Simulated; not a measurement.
In doubt: masses and optical values from hybrid runs of this build are listed as unsure (in some of the runs), which bears on the screening that GW takes from such a start.

Two G0W0 runs on BiOBr (P4/nmm).

The database entry behind the starting cell differs from later determinations by our own check (0.1 to 0.3 % short, probably kX units), so it need not match the best structure at ambient conditions.

The structure is tetragonal, space group P4/nmm (No. 129). Conventional cell: a = 3.916 Å, b = 3.916 Å, c = 8.077 Å, α = 90.00°, β = 90.00°, γ = 90.00°. Bi has 4 O at 2.32 Å and 4 Br at 3.18 Å nearest. Nearest to Br lie 4 Bi at 3.18 Å. O has 4 Bi at 2.32 Å nearest. Farther neighbours and most contacts between anions are not listed.

```
Bi Br O
1.0
     3.91600    0.00000    0.00000
     0.00000    3.91600    0.00000
     0.00000    0.00000    8.07700
Bi Br O
2 2 2
Direct
  0.00000 0.50000 0.15400
  0.50000 0.00000 0.84600
  0.00000 0.50000 0.65300
  0.50000 0.00000 0.34700
  0.00000 0.00000 0.00000
  0.50000 0.50000 0.00000
```

The cell and positions come from the Crystallography Open Database and are kept as given unless a step says otherwise. Spin-orbit coupling is left out unless a run names it. PAW set soft_2, made with PBE.

The first (start r2SCAN, 4×4×2 mesh, 516 empty bands, screening to 150 eV; 1 × NVIDIA H100 80GB HBM3 (shared by 6 runs) with 2 threads of AMD EPYC 7R13 (Zen 3), shared host) gave, on its mesh: starting gap 2.68 eV, G0W0 gap 3.40 eV, RPA ε∞ (mean) 5.67, 26 s.

The second gave: starting gap 9.36 eV, G0W0 gap 5.31 eV, RPA ε∞ (mean) 2.75, 75 s.

Question: What was changed in the input? Choose among start, files, mesh, bands and cutoff, frequency model or another key.

Changed: start from r2SCAN to Hartree-Fock. A jump of this size in the start, with ε∞ moving the other way, marks another functional. Other changes could give like numbers; this is the one that was made.

Limits: not at the basis limit; no spin-orbit coupling; coarse k mesh.

[Paths, hosts, dates, memory and timing lines, banners, echoed tables and standing remarks are left out of the program output.]

[Logs are printed without paths, hosts, clocks, repeated set-up lines and the standing remarks that a program may print on its own settings, such as how far it seeks lower states.]

[Runs of the session that timed out or met a known fault of the program may be left out.]

[Cells called generated may have been cut or substituted from an entry of the Crystallography Open Database or the Materials Project.]

[Hosts, paths, dates, database ids (printed as entryN), source tags and the programs' standing remarks are cut or masked in the printed files.]
